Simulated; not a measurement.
# RbCl (Fm-3m): the gap up the ladder of methods, part 2 of 2

Wanted: a ladder of band gaps for RbCl (Fm-3m), from density functionals to G0W0.

Density functionals, hybrids and G0W0, plane waves, PAW. Known limits of the many-body steps: finite bands, screening cutoff and k mesh; no spin-orbit coupling in G0W0.

So far. Step 6 (PBE0 on the 4×4×4 mesh): Over mesh and listed points the gap is 7.040 eV, direct, at k = Γ. PBE0 against HSE06: 7.040 − 6.299 = +0.741 eV, with the same mesh, files and cutoff, and both edges at the same k points. Step 7 (DDH-PBE0 on the 4×4×4 mesh): Over mesh and listed points the gap is 8.518 eV, direct, at k = Γ. DDH-PBE0 against PBE0: 8.518 − 7.040 = +1.478 eV, with the same mesh, files and cutoff, and both edges at the same k points.

In doubt: masses and optical values from hybrid runs of this build are listed as unsure (step 9), which bears on the screening that GW takes from such a start.

### Step 8. G0W0@PBE, 4×4×4 mesh, 457 empty bands, screening to 200 eV, PAW set soft_1 files

G0W0 replaces the xc potential by a self-energy built once from the orbitals of the start. Levels are corrected in the window of bands that the input names, at points of the mesh.

This step: G0W0 on PBE, plane waves, PAW; PAW set soft_1.

input.yaml

```yaml
crystal:
  lattice:
    - [0.0, 3.2895, 3.2895]
    - [3.2895, 0.0, 3.2895]
    - [3.2895, 3.2895, 0.0]
  atoms:
    - { symbol: Rb, position: [0.0, 0.0, 0.0] }
    - { symbol: Cl, position: [0.5, 0.5, 0.5] }
kpoints:
  mp_grid: { grid: [4, 4, 4] }
hamiltonian:
  xc: pbe
  pseudopotentials: { kind: paw, paw: { folder: soft_1 } }
scf:
  occupations: { method: fixed }
gw:
  n_empty_bands: 457
  ecut_chi: 200.0
  qp_bands: [v2, c2]
  qp_kpoints: band_edges
  screening: { model: contour_deformation }
```

On the command line:

```
> dft run input.yaml --threads 24 --pin off --max-ram 82944MiB --backend cuda --events-out ev --progress --plain --runs-dir out --devices 1 --max-vram 78GiB
```

Numbers of over 12 decimals in the logs are rounded to 6 here.

The log of the run:

```text
GPUs: using 1 of 1 available (devices: 1).
[...]
GPU FFT provider: cuFFT
GPU libraries: cuBLAS 13.8.1, cuFFT 12.4.0, cuSOLVER 12.3.2
[...]
Crystal: 2 atoms, lattice volume = 71.190 Å³
Basis set: ecut = 420 eV, 1411 PW (Γ)
Bands: 12, of which v1, the nominal top of the filled ones, is band 8 counted from 1 (7 counted from 0)
Symmetry: 48 space group operations
[...]
k-points: 8 of 64
[...]
1    10      8.7873    -3.8298    -3.1649    -7.9049  0.8619     9.7046     9.6975  root
[...]
7     7      0.7869   -20.3676     2.3045   -15.8568  0.7983    -1.4862    -1.4194  root
     7     8      0.7869   -20.3676     2.3045   -15.8568  0.7983    -1.4862    -1.4194  root
     7     9      8.6919    -3.9392    -3.1454    -7.9284  0.8604     9.5420     9.5358  root
     7    10      8.6919    -3.9392    -3.1454    -7.9284  0.8604     9.5420     9.5358  root
[key lines of the parts left out:]
SCF converged after 7 iterations
Free energy (F): -4350.772880 eV
Fermi energy:    1.023641 eV
```

Elapsed: 4.7 s, on 1 × NVIDIA GB200 (shared by 2 runs) with 24 threads of Arm Neoverse V2, shared host; peak memory 1.5 GiB.

Numbers from this step:

```yaml
bands_summed: 465
rpa_eps_infinity_on_this_mesh_eigenvalues: 2.186, 2.186, 2.186
plane_waves_in_the_screening_matrix: 459
g0w0_gap_over_the_corrected_points: 7.738 eV
k_of_the_valence_top: 0, 0, 0
k_of_the_conduction_bottom: 0, 0, 0
starting_gap_on_the_mesh: 5.004 eV
z_at_the_valence_top: 0.7965
z_at_the_conduction_bottom: 0.8701
least_direct_g0w0_gap_over_the_corrected_points: 7.738 eV
```

Over all 8 irreducible mesh points the G0W0 gap is 7.738 eV, direct, at k = Γ. The PBE gap of this run on the mesh is 5.004 eV. The two states that bound the G0W0 gap lie that far apart at the start, so the correction of the gap is 7.738 − 5.004 = +2.734 eV.

### Step 9. G0W0@HSE06, 4×4×4 mesh, 212 empty bands, screening to 120 eV, PAW set soft_1 files

This step: G0W0 on HSE06, plane waves, PAW; PAW set soft_1.

Edit input.yaml of step 8 so:

```diff
@@ -11,3 +11,3 @@
 hamiltonian:
-  xc: pbe
+  xc: hse06
   pseudopotentials: { kind: paw, paw: { folder: soft_1 } }
@@ -16,4 +16,4 @@
 gw:
-  n_empty_bands: 457
-  ecut_chi: 200.0
+  n_empty_bands: 212
+  ecut_chi: 120
   qp_bands: [v2, c2]
```

The log of the run:

```text
GPUs: using 1 of 1 available (devices: 1).
[...]
Crystal: 2 atoms, lattice volume = 71.190 Å³
Basis set: ecut = 420 eV, 1411 PW (Γ)
Bands: 12, of which v1, the nominal top of the filled ones, is band 8 counted from 1 (7 counted from 0)
Symmetry: 48 space group operations
[...]
k-points: 8 of 64
[...]
1     9      7.6240    -4.6213    -2.8317    -8.0623  0.8829     8.2355     8.2334  root
     1    10      9.1676    -3.5878    -2.8610    -7.2338  0.8832     9.9564     9.9527  root
[...]
7     7     -0.2048   -20.4248     2.0833   -16.9275  0.8291    -1.6363    -1.6189  root
     7     8     -0.2048   -20.4248     2.0833   -16.9275  0.8291    -1.6363    -1.6189  root
     7     9      9.0542    -3.6898    -2.8417    -7.2705  0.8820     9.7966     9.7932  root
     7    10      9.0542    -3.6898    -2.8417    -7.2705  0.8820     9.7966     9.7932  root
[key lines of the parts left out:]
Free energy (F): -4354.037182 eV
Fermi energy:    0.040625 eV
```

It took 6.6 s on 1 × NVIDIA GB200 (shared by 2 runs) with 24 threads; peak memory 1.3 GiB.

This step gave:

```
bands summed                                    : 220
RPA ε∞ on this mesh (eigenvalues)               : 2.004, 2.004, 2.004
plane waves in the screening matrix             : 181
G0W0 gap over the corrected points              : 8.212 eV
k of the valence top                            : 0, 0, 0
k of the conduction bottom                      : 0, 0, 0
starting gap on the mesh                        : 6.299 eV
Z at the valence top                            : 0.8276
Z at the conduction bottom                      : 0.8892
least direct G0W0 gap over the corrected points : 8.212 eV
```

Over all 8 irreducible mesh points the G0W0 gap is 8.212 eV, direct, at k = Γ. The HSE06 gap of this run on the mesh is 6.299 eV. The two states that bound the G0W0 gap lie that far apart at the start, so the correction of the gap is 8.212 − 6.299 = +1.913 eV. G0W0@HSE06 against G0W0@PBE with 220 bands (a further run, in the table below): 8.212 − 7.613 = +0.599 eV, with the same mesh, files and cutoffs, and both edges at the same k points.

### Step 10. G0W0@LDA, 4×4×4 mesh, 212 empty bands, screening to 120 eV, PAW set soft_1 files

This step: G0W0 on LDA, plane waves, PAW; PAW set soft_1.

Edit input.yaml of step 9 so:

```diff
@@ -11,4 +11,4 @@
 hamiltonian:
-  xc: hse06
-  pseudopotentials: { kind: paw, paw: { folder: soft_1 } }
+  xc: lda
+  pseudopotentials: { kind: paw, paw: { folder: soft_1 }, xc_functional: pbe }
 scf:
```

The log of the run:

```text
GPUs: using 1 of 1 available (devices: 1).
[...]
GPU FFT provider: cuFFT
GPU libraries: cuBLAS 13.8.1, cuFFT 12.4.0, cuSOLVER 12.3.2
[...]
Crystal: 2 atoms, lattice volume = 71.190 Å³
Basis set: ecut = 420 eV, 1411 PW (Γ)
Bands: 12, of which v1, the nominal top of the filled ones, is band 8 counted from 1 (7 counted from 0)
Symmetry: 48 space group operations
[...]
k-points: 8 of 64
[...]
1    10      8.1798    -3.7838    -3.2556    -8.3756  0.8550     9.5341     9.5159  root
[...]
7     7      0.4891   -20.2725     2.5220   -15.9485  0.7914    -1.3603    -1.3129  root
     7     8      0.4891   -20.2725     2.5220   -15.9485  0.7914    -1.3603    -1.3129  root
     7     9      8.0678    -3.9533    -3.2348    -8.4785  0.8531     9.3754     9.3581  root
     7    10      8.0678    -3.9533    -3.2348    -8.4785  0.8531     9.3754     9.3581  root
[key lines of the parts left out:]
SCF converged after 7 iterations
Free energy (F): -4218.734739 eV
Fermi energy:    0.744269 eV
```

The job ended after 2.9 s (1 × NVIDIA GB200 (shared by 2 runs) with 24 threads; peak memory 1.3 GiB).

Numbers from this step:

- bands summed: 220
- RPA ε∞ on this mesh (eigenvalues): 2.291, 2.291, 2.291
- plane waves in the screening matrix: 181
- G0W0 gap over the corrected points: 7.465 eV
- k of the valence top: 0, 0, 0
- k of the conduction bottom: 0, 0, 0
- starting gap on the mesh: 4.553 eV
- Z at the valence top: 0.7897
- Z at the conduction bottom: 0.8642
- least direct G0W0 gap over the corrected points: 7.465 eV

Over all 8 irreducible mesh points the G0W0 gap is 7.465 eV, direct, at k = Γ. The LDA gap of this run on the mesh is 4.553 eV. The two states that bound the G0W0 gap lie that far apart at the start, so the correction of the gap is 7.465 − 4.553 = +2.912 eV. G0W0@LDA against G0W0@HSE06 with 220 bands: 7.465 − 8.212 = −0.747 eV, with the same mesh, files and cutoffs, and both edges at the same k points.

### Step 11. The ladder

Each gap is the least one over the points named; times are wall times on shared hosts, not benchmarks. A G0W0 time includes the run's own self-consistent start. Runs with listed points see these and the mesh alone, so an edge that moves elsewhere is missed. Rows marked * are further runs, not shown as steps, whose inputs differ from the G0W0 step on the same start in the columns given; solver thresholds can differ too.

```
     level   mesh       files, cutoff  bands summed, screening                         points  gap (eV)  valence top  conduction bottom  least direct gap (eV)   time
       LDA  6×6×6  soft_1 PAW, 420 eV                        -         mesh and listed points     4.554            Γ                  Γ                  4.554  1.3 s
       PBE  6×6×6  soft_1 PAW, 420 eV                        -                  mesh and path     5.004            Γ                  Γ                  5.004  1.8 s
   PBE+SOC  6×6×6  soft_1 PAW, 420 eV                        -         mesh and listed points     4.960            Γ                  Γ                  4.960  2.9 s
     HSE06  4×4×4  soft_1 PAW, 420 eV                        -         mesh and listed points     6.299            Γ                  Γ                  6.299  2.9 s
      PBE0  4×4×4  soft_1 PAW, 420 eV                        -         mesh and listed points     7.040            Γ                  Γ                  7.040  3.4 s
  DDH-PBE0  4×4×4  soft_1 PAW, 420 eV                        -         mesh and listed points     8.518            Γ                  Γ                  8.518  5.6 s
 G0W0@PBE*  4×4×4  soft_1 PAW, 420 eV                83, 60 eV  all 8 irreducible mesh points     7.388            Γ                  Γ                  7.388  2.5 s
 G0W0@PBE*  4×4×4  soft_1 PAW, 420 eV              220, 120 eV  all 8 irreducible mesh points     7.613            Γ                  Γ                  7.613  2.8 s
  G0W0@PBE  4×4×4  soft_1 PAW, 420 eV              465, 200 eV  all 8 irreducible mesh points     7.738            Γ                  Γ                  7.738  4.7 s
G0W0@HSE06  4×4×4  soft_1 PAW, 420 eV              220, 120 eV  all 8 irreducible mesh points     8.212            Γ                  Γ                  8.212  6.6 s
  G0W0@LDA  4×4×4  soft_1 PAW, 420 eV              220, 120 eV  all 8 irreducible mesh points     7.465            Γ                  Γ                  7.465  2.9 s
```

### Step 12. What came out

```yaml
lda_over_mesh_and_listed_points: 4.554 eV
pbe_over_mesh_and_path: 5.004 eV
pbe_soc_over_mesh_and_listed_points: 4.960 eV
hse06_over_mesh_and_listed_points: 6.299 eV
pbe0_over_mesh_and_listed_points: 7.040 eV
ddh_pbe0_over_mesh_and_listed_points: 8.518 eV
g0w0_pbe_465_bands_4x4x4_over_all_8_irreducible_mesh_points: 7.738 eV
g0w0_hse06_over_all_8_irreducible_mesh_points: 8.212 eV
g0w0_lda_over_all_8_irreducible_mesh_points: 7.465 eV
known_limits: finite bands, screening cutoff and k mesh; no spin-orbit coupling in G0W0
```

**Reading.** The rows run from 4.554 eV (LDA) to 8.518 eV (DDH-PBE0). They differ in mesh, bands and screening cutoff of G0W0 and the points over which the gap was sought as well as in level, so only pairs that share these are like for like. PBE against LDA: 5.004 − 4.554 = +0.450 eV, with the same mesh, files and cutoff, and both edges at the same k points. PBE+SOC against PBE: 4.960 − 5.004 = −0.044 eV, with the same mesh, set of files (read in its fully relativistic form for the spin-orbit run) and cutoff, and both edges at the same k points. The spin-orbit run sees mesh and listed points alone, so its gap is an upper bound: the coupling can move an edge off these points, and the change over the zone, its sign included where it is small, is not known. PBE0 against HSE06: 7.040 − 6.299 = +0.741 eV, with the same mesh, files and cutoff, and both edges at the same k points. DDH-PBE0 against PBE0: 8.518 − 7.040 = +1.478 eV, with the same mesh, files and cutoff, and both edges at the same k points. G0W0@HSE06 against G0W0@PBE with 220 bands: 8.212 − 7.613 = +0.599 eV, with the same mesh, files and cutoffs, and both edges at the same k points. G0W0@LDA against G0W0@HSE06 with 220 bands: 7.465 − 8.212 = −0.747 eV, with the same mesh, files and cutoffs, and both edges at the same k points. The dielectric-dependent hybrid took 0.428 of exact exchange, against 0.25 in PBE0. G0W0@PBE (465 bands, 4×4×4) moves the gap of its own start on the mesh by 7.738 − 5.004 = +2.734 eV, between the same two levels. Both edges that PBE shows over mesh and path lie at k points where levels were corrected. Levels at other points were not corrected, so a lower G0W0 gap elsewhere in the zone is not ruled out. G0W0@HSE06 moves the gap of its own start on the mesh by 8.212 − 6.299 = +1.913 eV, between the same two levels. Both edges that HSE06 shows over mesh and listed points lie at k points where levels were corrected. Levels at other points were not corrected, so a lower G0W0 gap elsewhere in the zone is not ruled out. G0W0@LDA moves the gap of its own start on the mesh by 7.465 − 4.553 = +2.912 eV, between the same two levels. Both edges that LDA shows over mesh and listed points lie at k points where levels were corrected. Levels at other points were not corrected, so a lower G0W0 gap elsewhere in the zone is not ruled out. What spin-orbit coupling does to the G0W0 levels was not computed, so no sum with the G0W0 gap is formed. For G0W0@PBE: from 83 bands and 60 eV to 465 bands and 200 eV the gap moves by 7.738 − 7.388 = +0.350 eV (rung by rung 7.388, 7.613, 7.738 eV); bands and screening cutoff rise together, so their parts are not told apart. A line in one over the bands through the two highest rungs gives 7.738 + (7.738 − 7.613) × 220 / (465 − 220) = 7.850 eV, and through the pair below 7.613 + (7.613 − 7.388) × 83 / (220 − 83) = 7.749 eV. The two differ by 0.101 eV, not under the 0.030 eV asked, so the law does not hold well over these rungs and the limit is not known. The other G0W0 rows are shown at one basis each (220 bands), so their distance from the limit is not known here. The G0W0 runs are scalar-relativistic. No pair of G0W0 runs that differ in the mesh alone is shown (4×4×4 is a supercell whose nearest images lie 19 Å apart), so the error from the mesh is not known here. G0W0@PBE runs of this series with other atomic data on the same mesh, not shown as steps, give 7.616 eV (hard PAW, 660 eV, 220 bands, screening to 120 eV; the table's row with the same empty bands and screening cutoff has 7.613 eV); where bands and cutoffs differ too, the part of the files is not isolated.

[Paths, hosts, dates, memory and timing lines, banners, echoed tables and standing remarks are left out of the program output.]

[Logs are printed without paths, hosts, clocks, repeated set-up lines and the standing remarks that a program may print on its own settings, such as how far it seeks lower states.]

[Runs of the session that timed out or met a known fault of the program may be left out.]

[Cells called generated may have been cut or substituted from an entry of the Crystallography Open Database or the Materials Project.]

[Hosts, paths, dates, database ids (printed as entryN), source tags and the programs' standing remarks are cut or masked in the printed files.]

[Where an RPA ε∞ is given, it is that of the G0W0 mesh and is not shown converged in it. Names of k-points follow the symmetry that the program found, which can be lower than the space group named. Band edges on a path are those of the sampled points; other points can move an edge, and change direct to indirect where valleys lie close.]

[Hybrid gaps are those of their k-mesh and are not shown converged in it.]
